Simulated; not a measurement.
**The valence band of ThIn3 as photoemission sees it**

Wanted: projected DOS of ThIn3, weighted into photoemission and X-ray emission spectra, at several levels of theory.

Program: an electronic-structure code. Level of theory: DFT, PBEsol, plane-wave PAW, default files, scalar-relativistic, in the first sound run; inputs show where later runs differ. Results are calculated unless marked as measured.

### Step 1. Set-up

The structure is cubic, space group Pm-3m (No. 221). Conventional cell: a = 4.960 Å, b = 4.960 Å, c = 4.960 Å, α = 90.00°, β = 90.00°, γ = 90.00°. Th has 12 In at 3.51 Å nearest. Nearest to In lie 4 Th at 3.51 Å and 8 In at 3.51 Å. Farther neighbours are not listed.

Structure file:

```cif
data_structure
_symmetry_space_group_name_H-M 'P 1'
_symmetry_Int_Tables_number 1
_cell_length_a 4.9600
_cell_length_b 4.9600
_cell_length_c 4.9600
_cell_angle_alpha 90.000
_cell_angle_beta 90.000
_cell_angle_gamma 90.000
_cell_volume 122.02
loop_
_atom_site_label
_atom_site_type_symbol
_atom_site_fract_x
_atom_site_fract_y
_atom_site_fract_z
_atom_site_occupancy
Th1 Th 0.00000 0.00000 0.00000 1
In2 In 0.50000 0.50000 0.00000 1
In3 In 0.50000 0.00000 0.50000 1
In4 In 0.00000 0.50000 0.50000 1
```

### Step 2. The base run

The base run gives the projected DOS, from which the spectra are built. The DOS is taken on a denser mesh than the density.

The input, input.yaml:

```yaml
crystal:
  lattice:
    - [4.96, 0.0, 0.0]
    - [0.0, 4.96, 0.0]
    - [0.0, 0.0, 4.96]
  atoms:
    - { symbol: Th, position: [0.0, 0.0, 0.0] }
    - { symbol: In, position: [0.5, 0.5, 0.0] }
    - { symbol: In, position: [0.5, 0.0, 0.5] }
    - { symbol: In, position: [0.0, 0.5, 0.5] }
kpoints:
  mp_grid: { grid: [8, 8, 8] }
  band_path:
    path:
      - [[0.0, 0.0, 0.0], [0.0, 0.5, 0.0], [0.5, 0.5, 0.0], [0.0, 0.0, 0.0], [0.5, 0.5, 0.5], [0.0, 0.5, 0.0]]
      - [[0.5, 0.5, 0.5], [0.5, 0.5, 0.0]]
    npoints: 15
scf:
  occupations: { method: fermi_dirac, width: 0.05 }
  n_extra_bands: 12
hamiltonian:
  xc: pbesol
  pseudopotentials: { kind: paw }
output:
  forces: true
  stress: true
  dos:
    projected: true
    de: 0.05
    e_range: [-30, 12]
    nscf_kmesh: { grid: [12, 12, 12] }
  fatbands: true
```

Launch:

```sh
> dft run input.yaml --threads 2 --pin off --max-ram 4096MiB --backend cpu --events-out ev --progress --plain --runs-dir out
```

Numbers of over 12 decimals in the logs are rounded to 6 here.

What it wrote:

```text
Th: projections on atomic orbitals take those of the free atom [Xe 4f14 5d10] 5f0 6s2 6p6 6d2 7s2, of charge +0.00 (hamiltonian.pseudopotentials.projection_atoms); the dataset's partial waves leave at most 9.8e-5 of an orbital's norm unspanned inside its sphere
scf.n_extra_bands = 12 over 26 filled bands (N_el = 51.0): the run solves 38 bands
Engine: dft, aarch64-unknown-linux-gnu
Pseudopotentials: kind: paw
Pseudopotential: Th, paw, valence charge 12, recommended cutoff 420 eV (normal), Th.paw
Pseudopotential: In, paw, valence charge 13, recommended cutoff 420 eV (normal), In.paw
Functional definition: PBEsol
  exchange = pbesol_x
  correlation = pbesol_c
Crystal: 4 atoms, lattice volume = 122.024 Å³
Basis set: ecut = 420 eV, 2373 PW (Γ), exchange–correlation on 72×72×72 points (8 copies of the dense FFT grid, shifted against one another)
Bands: 38, of which v1, the nominal top of the filled ones, is band 26 counted from 1 (25 counted from 0)
Symmetry: 48 space group operations
Space group: Pm-3m (ITA 221), of the structure as read, at distance tolerance 5.0e-5 Å
k-points: 35 of 512
Non-local potential: Th, projectors of the file, l = 0: 3, l = 1: 2, l = 2: 2, l = 3: 3
Non-local potential: In, projectors of the file, l = 0: 2, l = 1: 2, l = 2: 2, l = 3: 2
PAW form: soft (Blöchl's): semilocal exchange-correlation on the pseudo side does not see the compensation charge
PAW frozen core: Th, regenerated for the run's functional, and the local potential with it (the file was generated under x = pbe(κ = 0.804, μ = 0.219515), c = pbe(β = 0.066725))
PAW frozen core: In, regenerated for the run's functional, and the local potential with it (the file was generated under x = pbe(κ = 0.804, μ = 0.219515), c = pbe(β = 0.066725))
PAW one-centre angular grid: Th, 590 points (default); XC on 64 Gauss nodes
PAW one-centre angular grid: In, 590 points (default); XC on 64 Gauss nodes
Initial density: superposition of atomic densities (neutral atoms: chi_scale 0, normalization atom), corrected by the library's trained network
Initial wavefunctions: pseudopotential atomic-orbital guess
Functional: x = pbesol(κ = 0.804, μ = 0.123457), c = pbesol(β = 0.046)
SCF iter   1: F=—  HF=-29633.256425 eV  |F-HF|=—  |Δ(HF+E_count)|=         —  Δρ=2.50e-3  dr2=5.42e-3  ethr=1.77e-3  ⟨swp⟩=6.2  Hψ=5442  notcnv=0  defer=1
preconditioner: auto → Kerker (q_TF=auto, 2.359 Å⁻¹)  [metal: Δε(μ)=0.021 eV  Ē_g=13.522 eV  σ=0.050 eV  W_gap=0.10  n_scr=26 (ndim 8)  ℏωp=23.5 eV  f_vac=0.000  D(μ)=2.99/eV (n_scr^D=18)]
SCF iter   2: F=—  HF=-29633.251369 eV  |F-HF|=—  |Δ(HF+E_count)|=   5.06e-3  Δρ=1.27e-3  dr2=1.63e-3  ethr=1.06e-5  ⟨swp⟩=2.7  Hψ=2480  notcnv=0  defer=6
SCF iter   3: F=—  HF=-29633.251015 eV  |F-HF|=—  |Δ(HF+E_count)|=   3.54e-4  Δρ=3.23e-4  dr2=8.52e-5  ethr=3.19e-6  ⟨swp⟩=2.0  Hψ=2000  notcnv=0  defer=6
SCF iter   4: F=—  HF=-29633.251014 eV  |F-HF|=—  |Δ(HF+E_count)|=   4.33e-7  Δρ=1.91e-4  dr2=4.56e-5  ethr=1.67e-7  ⟨swp⟩=2.0  Hψ=1979  notcnv=0  defer=6
SCF iter   5: F=—  HF=-29633.250998 eV  |F-HF|=—  |Δ(HF+E_count)|=   1.64e-5  Δρ=5.92e-5  dr2=5.26e-6  ethr=8.94e-8  ⟨swp⟩=2.0  Hψ=1804  notcnv=0  defer=6
SCF iter   6: F=—  HF=-29633.250996 eV  |F-HF|=—  |Δ(HF+E_count)|=   1.87e-6  Δρ=6.91e-6  dr2=1.41e-7  ethr=1.03e-8  ⟨swp⟩=2.0  Hψ=1942  notcnv=0  defer=6
SCF iter   7: F=-29633.250996 eV  HF=-29633.250996 eV  |F-HF|=1.81e-9  |Δ(HF+E_count)|=   2.00e-8  Δρ=1.55e-6  dr2=4.49e-9  ethr=1.96e-10  ⟨swp⟩=8.7  Hψ=5503  notcnv=0
SCF 1 converged in 7 iterations: F = -29633.250996 eV  dr2 = 4.49e-9
  greatest PAW one-centre occupation: 0.982 electrons in one spin orbital (limit 2), on the In atom at site 2 (counted from 0), in its partial waves of l = 2
NSCF: frozen V_eff on 92 k-points
NSCF: frozen V_eff on 84 k-points
SCF converged after 7 iterations
Free energy (F): -29633.250996 eV
Harris-Foulkes:  -29633.250996 eV  (|F-HF|=1.81e-9)
Internal energy: -29633.226464 eV  (E = F + TS)
E sigma→0 (E₀):  -29633.238730 eV
Entropy (-TS):   -0.024532 eV (-6.133 meV/atom)
Fermi energy:    10.311716 eV
--- Per-component energies (eV) ---
  E_band       = -130.087354
  E_kinetic    = 943.171443
  E_local      = -3814.690837  (includes V_loc(G=0)·N_el)
  E_nonlocal   = 1260.492287
  E_hartree    = 1450.966061
  E_xc         = -1023.782554
  E_vxc        = -473.672902  (∫ρ·V_xc dr)
  E_paw        = -24120.176710  (= ΣΔE_a)
  E_vpaw       = -947.317165  (= ΣTr[D̂ρ^β])
  E_aug_tail   = 0.000075  (compensation charges beyond the density's cutoff)
  E_ewald      = -4330.051266
  E_core_change = 0.845036  (= ΣΔE_core)
  E_smearing   = -0.024532  (= −TS)
  E_closure    = -0.000000  (closes the sum)
  Σ components = -29633.250996   (vs F -29633.250996, Δ=0.00e0)
--- Forces (eV/Å), atoms counted from 1 ---
  atom   1  Th    -0.00000000     0.00000000     0.00000000
  atom   2  In     0.00000000    -0.00000000     0.00000000
  atom   3  In     0.00000000    -0.00000000    -0.00000000
  atom   4  In     0.00000000     0.00000000     0.00000000
  max |Σ_I F_I| component: 6.88e-29 eV/Å
--- Stress (GPa, compression-positive) ---
       -8.790571      -0.000000       0.000000
       -0.000000      -8.790571       0.000000
        0.000000       0.000000      -8.790571
  P = ⅓ Tr σ = -8.7906 GPa (-87.906 kbar)
--- Band table (eV; the first three rows and the last of 35) ---
  k-point 0: bands = [... 22 lower, 9.1873, 9.1873, 9.1873, 11.0635, 11.0635, 11.0635, 11.7407, 11.8367, ... 8 higher]
  k-point 1: bands = [... 22 lower, 9.1475, 9.1475, 9.3561, 10.7881, 10.9331, 10.9331, 11.7307, 11.8336, ... 8 higher]
  k-point 2: bands = [... 22 lower, 9.0236, 9.0236, 9.8243, 10.1050, 10.8044, 10.8044, 11.7139, 11.8355, ... 8 higher]
  k-point 34: bands = [... 22 lower, 7.3947, 8.8804, 8.8804, 8.8804, 11.6198, 11.6198, 11.6198, 11.7362, ... 8 higher]
```

The job ended after 17 s (2 threads of Arm Neoverse V2, shared host; peak memory 0.49 GiB).

This step gave:

```yaml
free_energy: -29633.2510 eV
energy_at_zero_smearing: -29633.2387 eV
smearing_term_ts: 0.02453 eV
fermi_energy: 10.31 eV
symmetry_operations: 48
pressure: -8.791 GPa
zero_of_energy: Fermi level
share_of_occupied_states_in_no_projected_shell: 0.0011 of the occupied states in the window
dos_at_the_fermi_level: 3.484 states/eV/cell
```

The electronic bands at the labelled points (eV, zero at the Fermi level; # counts the bands kept):

```csv
point,#3,#4,#5,#6,#7,#8,#9,#10
Γ,-3.25,-1.07,-1.07,-1.07,0.80,0.80,0.80,1.48
0.47 of the way,-2.98,-1.22,-1.22,-0.51,-0.05,0.55,0.55,1.46
X,-2.37,-1.45,-1.45,-1.27,0.58,0.58,1.06,1.08
0.47 of the way,-3.71,-1.85,-1.18,-0.13,-0.13,0.03,1.23,1.26
M,-4.79,-3.30,-0.68,-0.68,0.79,0.82,0.82,0.99
0.47 of the way,-4.22,-1.28,-1.10,-0.99,-0.15,0.56,0.95,1.35
Γ,-3.25,-1.07,-1.07,-1.07,0.80,0.80,0.80,1.48
0.53 of the way,-4.30,-2.73,-1.07,-1.07,0.35,1.01,1.01,1.15
R,-4.89,-2.87,-1.38,-1.38,-1.38,1.36,1.36,1.36
0.53 of the way,-4.07,-1.76,-1.66,-1.44,0.15,0.79,1.10,1.31
X,-2.37,-1.45,-1.45,-1.27,0.58,0.58,1.06,1.08
jump to R,-4.89,-2.87,-1.38,-1.38,-1.38,1.36,1.36,1.36
0.53 of the way,-4.83,-2.65,-1.37,-1.07,-1.07,1.17,1.17,1.44
M,-4.79,-3.30,-0.68,-0.68,0.79,0.82,0.82,0.99
```

Of the projections kept (Th s, Th d, Th f, In s, In p, not projected), the largest for each band there; the rest of the weight can lie on other orbitals:

```csv
point,#3,#4,#5,#6,#7,#8,#9,#10
Γ,In s 0.59,In p 0.87,In p 0.87,In p 0.87,Th f 0.79,Th f 0.79,Th f 0.79,Th f 0.99
X,In s 0.87,In p 0.52,In p 0.52,Th d 0.70,Th f 0.56,Th f 0.56,Th f 0.83,Th d 0.33
M,In s 0.67,In p 0.60,Th d 0.63,Th d 0.63,Th f 0.60,Th f 0.70,Th f 0.70,In p 0.62
Γ,In s 0.59,In p 0.87,In p 0.87,In p 0.87,Th f 0.79,Th f 0.79,Th f 0.79,Th f 0.99
R,In s 0.66,In p 0.95,In p 0.92,In p 0.92,In p 0.92,Th f 0.96,Th f 0.96,Th f 0.96
X,In s 0.87,In p 0.52,In p 0.52,Th d 0.70,Th f 0.56,Th f 0.56,Th f 0.83,Th d 0.33
```

The DOS has structure finer than the step of the table below, so its rows give means over 1 eV, whole bins alone (the curve runs from -19.7 to 2.23 eV). Peaks (eV: height): total -18.2: 34.0, -14.2: 135, 1.5: 34.8; In 5p -2.4: 1.27, -1.4: 3.31, 0.0: 1.35, 0.7: 1.30; In 5s -4.9: 2.02, 0.0: 0.385, 2.1: 0.547; Th 6d -1.3: 2.16, -0.1: 0.914, 1.5: 3.55, 2.1: 2.61; Th 5f 1.5: 30.3.

* holds the states left over by the projection beside any projected weight of its own. DOS against E, zero at the Fermi level; means over each step; 7 of 9 lines; values in states/eV/cell:

```csv
E (eV),total,In 5p,In 5s,Th 6d,Th 5f,Th 7s,Th 7p*
-19,0,0,0,0,0,0,0
-18,6.00,0.178,0.0245,0.00239,1.4e-4,0.00201,0
-17,0,0,0,0,0,0,0
-16,0,0,0,0,0,0,0
-15,0,0,0,0,0,0,0
-14,30.0,0.0339,0.0109,0.0354,0.00583,0.00821,0.0313
-13,0,0,0,0,0,0,0
-12,0,0,0,0,0,0,0
-11,0,0,0,0,0,0,0
-10,0,0,0,0,0,0,0
-9,0,0,0,0,0,0,0
-8,0.190,0.0240,0.111,7.4e-4,0,0.0534,0.00158
-7,0.787,0.213,0.430,0.0229,4.1e-4,0.105,0.0149
-6,1.16,0.375,0.580,0.127,0.00121,0.0517,0.0209
-5,1.93,0.477,1.07,0.262,0.0126,0.0655,0.0336
-4,1.45,0.323,0.805,0.264,0.0224,0.0119,0.0174
-3,0.761,0.233,0.307,0.152,0.0196,0.0390,0.00701
-2,1.72,1.04,0.137,0.350,0.0444,0.115,0.0267
-1,3.86,2.04,0.165,1.39,0.156,0.0354,0.0654
0,2.60,1.000,0.260,0.642,0.610,0.0379,0.0375
1,8.07,0.866,0.163,0.751,6.15,0.0400,0.0906
```

Simulated valence spectra by photon energy, shown to 13 eV, since a deeper line would dwarf them at some energies; the 100 % can be that line's tail at the edge; this run's widths, added to any smearing of the DOS itself: Gaussian 0.15 eV, Lorentzian 0.2 eV plus 0.05 an eV of depth. Table of intensity by binding energy, zero at the Fermi level; values in % of the maximum within 13 eV:

```csv
binding energy (eV),21.2 eV,60 eV,1486.7 eV,5950 eV
-1.0,1.91,0.994,1.36,2.51
-0.5,4.18,1.48,2.23,4.37
0.0,32.5,8.62,14.3,27.8
0.5,62.2,10.5,20.5,47.6
1.0,85.1,8.39,20.8,57.4
1.5,70.7,6.31,17.5,51.2
2.0,27.1,3.65,8.96,25.4
2.5,18.8,3.02,7.27,21.0
3.0,12.2,2.67,6.06,18.4
3.5,15.7,3.13,7.99,26.4
4.0,17.9,3.46,9.60,33.2
4.5,21.1,3.91,12.0,43.4
5.0,17.6,3.72,11.1,40.2
5.5,10.9,3.15,7.81,26.1
6.0,9.86,3.25,7.70,25.2
6.5,6.43,3.40,7.37,23.2
7.0,3.46,3.58,6.39,18.0
7.5,1.84,3.93,5.78,13.7
8.0,0.958,4.44,5.42,9.76
8.5,0.570,5.16,5.62,7.76
9.0,0.409,6.17,6.48,8.02
9.5,0.318,7.53,7.78,9.12
10.0,0.259,9.41,9.64,10.9
10.5,0.216,12.1,12.3,13.5
11.0,0.184,16.2,16.4,17.6
11.5,-,22.6,22.8,24.0
12.0,-,33.9,34.1,35.2
12.5,-,56.1,56.2,57.1
```

Maxima picked by a test of local sharpness, so broad peaks and shoulders can be missing; peaks within 0.45 eV of a curve's cut are left out. Valence peaks, by row:

```csv
photon energy (eV),binding energy (eV),height (% of the maximum within 13 eV),main shell,its share (%)
21.2,4.7,22.03,Th 6d,84.29
21.2,1.25,100,Th 6d,84.35
21.2,0.15,43.71,Th 6d,74.5
60,18.05,22.98,Th 6p,51.12
60,14.15,752.9,In 4d,99.94
60,0.55,10.8,Th 5f,66.44
60,0.1,10.87,Th 5f,77.29
1487,18.1,54.58,Th 6p,79.34
1487,14.15,750.5,In 4d,99.82
1487,4.75,12.82,In 5s,48.14
1487,1.25,22.88,Th 6d,46.45
1487,0.6,21.96,Th 5f,38.66
1487,0.1,18.35,Th 5f,55.56
5950,18.15,280.8,Th 6p,95.82
5950,14.15,734.3,In 4d,99.09
5950,4.75,47.15,In 5s,65.53
5950,1.25,66.82,Th 6d,55.7
5950,0.7,54.05,Th 6d,50.55
5950,0.15,36.57,Th 6d,39.29
```

Sums over each group's atoms; left-over states aren't shared out by site. Site centres, by row:

```csv
group,element,shell,occupied states,centre of occupied part (eV),centre up to the window's top (eV)
Th1,Th,7s,0.5034,-4.728,-2.157
Th1,Th,6p,5.762,-18.13,-18.13
Th1,Th,6d,2.92,-2.215,-0.4357
Th1,Th,5f,0.4323,-1.296,1.332
In2,In,5s,3.753,-4.759,-3.952
In2,In,5p,5.388,-3.029,-1.916
In2,In,4d,29.95,-14.14,-14.13
```

Window up to 2.2 eV. Shell moments, by row:

```csv
element,shell,occupied states an atom,centre of occupied part (eV),rms width of occupied part (eV),centre up to the window's top (eV),rms width up to the window's top (eV)
Th,7s,0.5034,-4.728,2.839,-2.157,3.88
Th,6p,5.762,-18.13,0.02615,-18.13,0.02615
Th,7p*,0.2335,-4.583,4.297,-1.881,4.343
Th,6d,2.92,-2.215,2.202,-0.4357,2.475
Th,5f,0.4323,-1.296,1.984,1.332,0.7356
In,5s,1.251,-4.759,2.105,-3.952,2.849
In,5p,1.796,-3.029,3.52,-1.916,3.527
In,4d,9.982,-14.14,0.4721,-14.13,0.6704
```

The spectra weight each projected shell by its atomic cross section (Dirac–Hartree–Slater) and angular factor, for unpolarised light with the analyser at 45° from the beam. Broadening, on top of any smearing of the DOS itself: a Gaussian of 0.15 eV and a Lorentzian of 0.2 eV plus 0.05 times the binding energy (full widths), Fermi edge at 77 K. Curves are cut 10 eV under the photon energy, above any shell that the free atom's threshold puts out of reach, or at the lower edge of the window: 11.2 eV at 21.2 eV, 19.7 eV at 60 eV, 19.7 eV at 1486.7 eV and 19.7 eV at 5950 eV. A star in tables and legends marks shells that hold the states left over by the projection (0.1 % of the filled ones), a stand-in for orbitals that the files don't project on. Dipole terms alone, which is rough above 3 keV; no background, satellites or final-state effects.

How the area divides among the shells (%):

```csv
shell,21.2 eV,60 eV,1486.7 eV,5950 eV
Th 6p,0.0,1.8,6.0,26.1
Th 6d,80.7,0.5,1.8,4.3
Th 5f,4.9,1.1,1.3,0.8
In 5s,0.3,0.1,1.6,5.6
In 5p,13.5,0.1,1.2,2.7
In 4d,0.0,96.3,88.2,60.2
```

At this lattice the functional leaves a pressure of -8.8 GPa, which narrows the bands against the functional's own equilibrium. At the Fermi level the DOS is 3.48 states/eV a cell, and on the broadened curves In 5p holds 39 % of the total there.

[end of part 1 of 4]

[Logs are printed without paths, hosts, clocks, repeated set-up lines and the standing remarks that a program may print on its own settings, such as how far it seeks lower states.]

[Hosts, paths, dates, database ids (printed as entryN), source tags and the programs' standing remarks are cut or masked in the printed files.]

[Maps of the electrostatic potential energy from the program leave out the sawtooth potential of an applied field or a dipole correction, so their vacuum need not be flat; work functions include it.]

[Peak lists hold at most the 14 tallest peaks of each spectrum; further lines can be left out.]
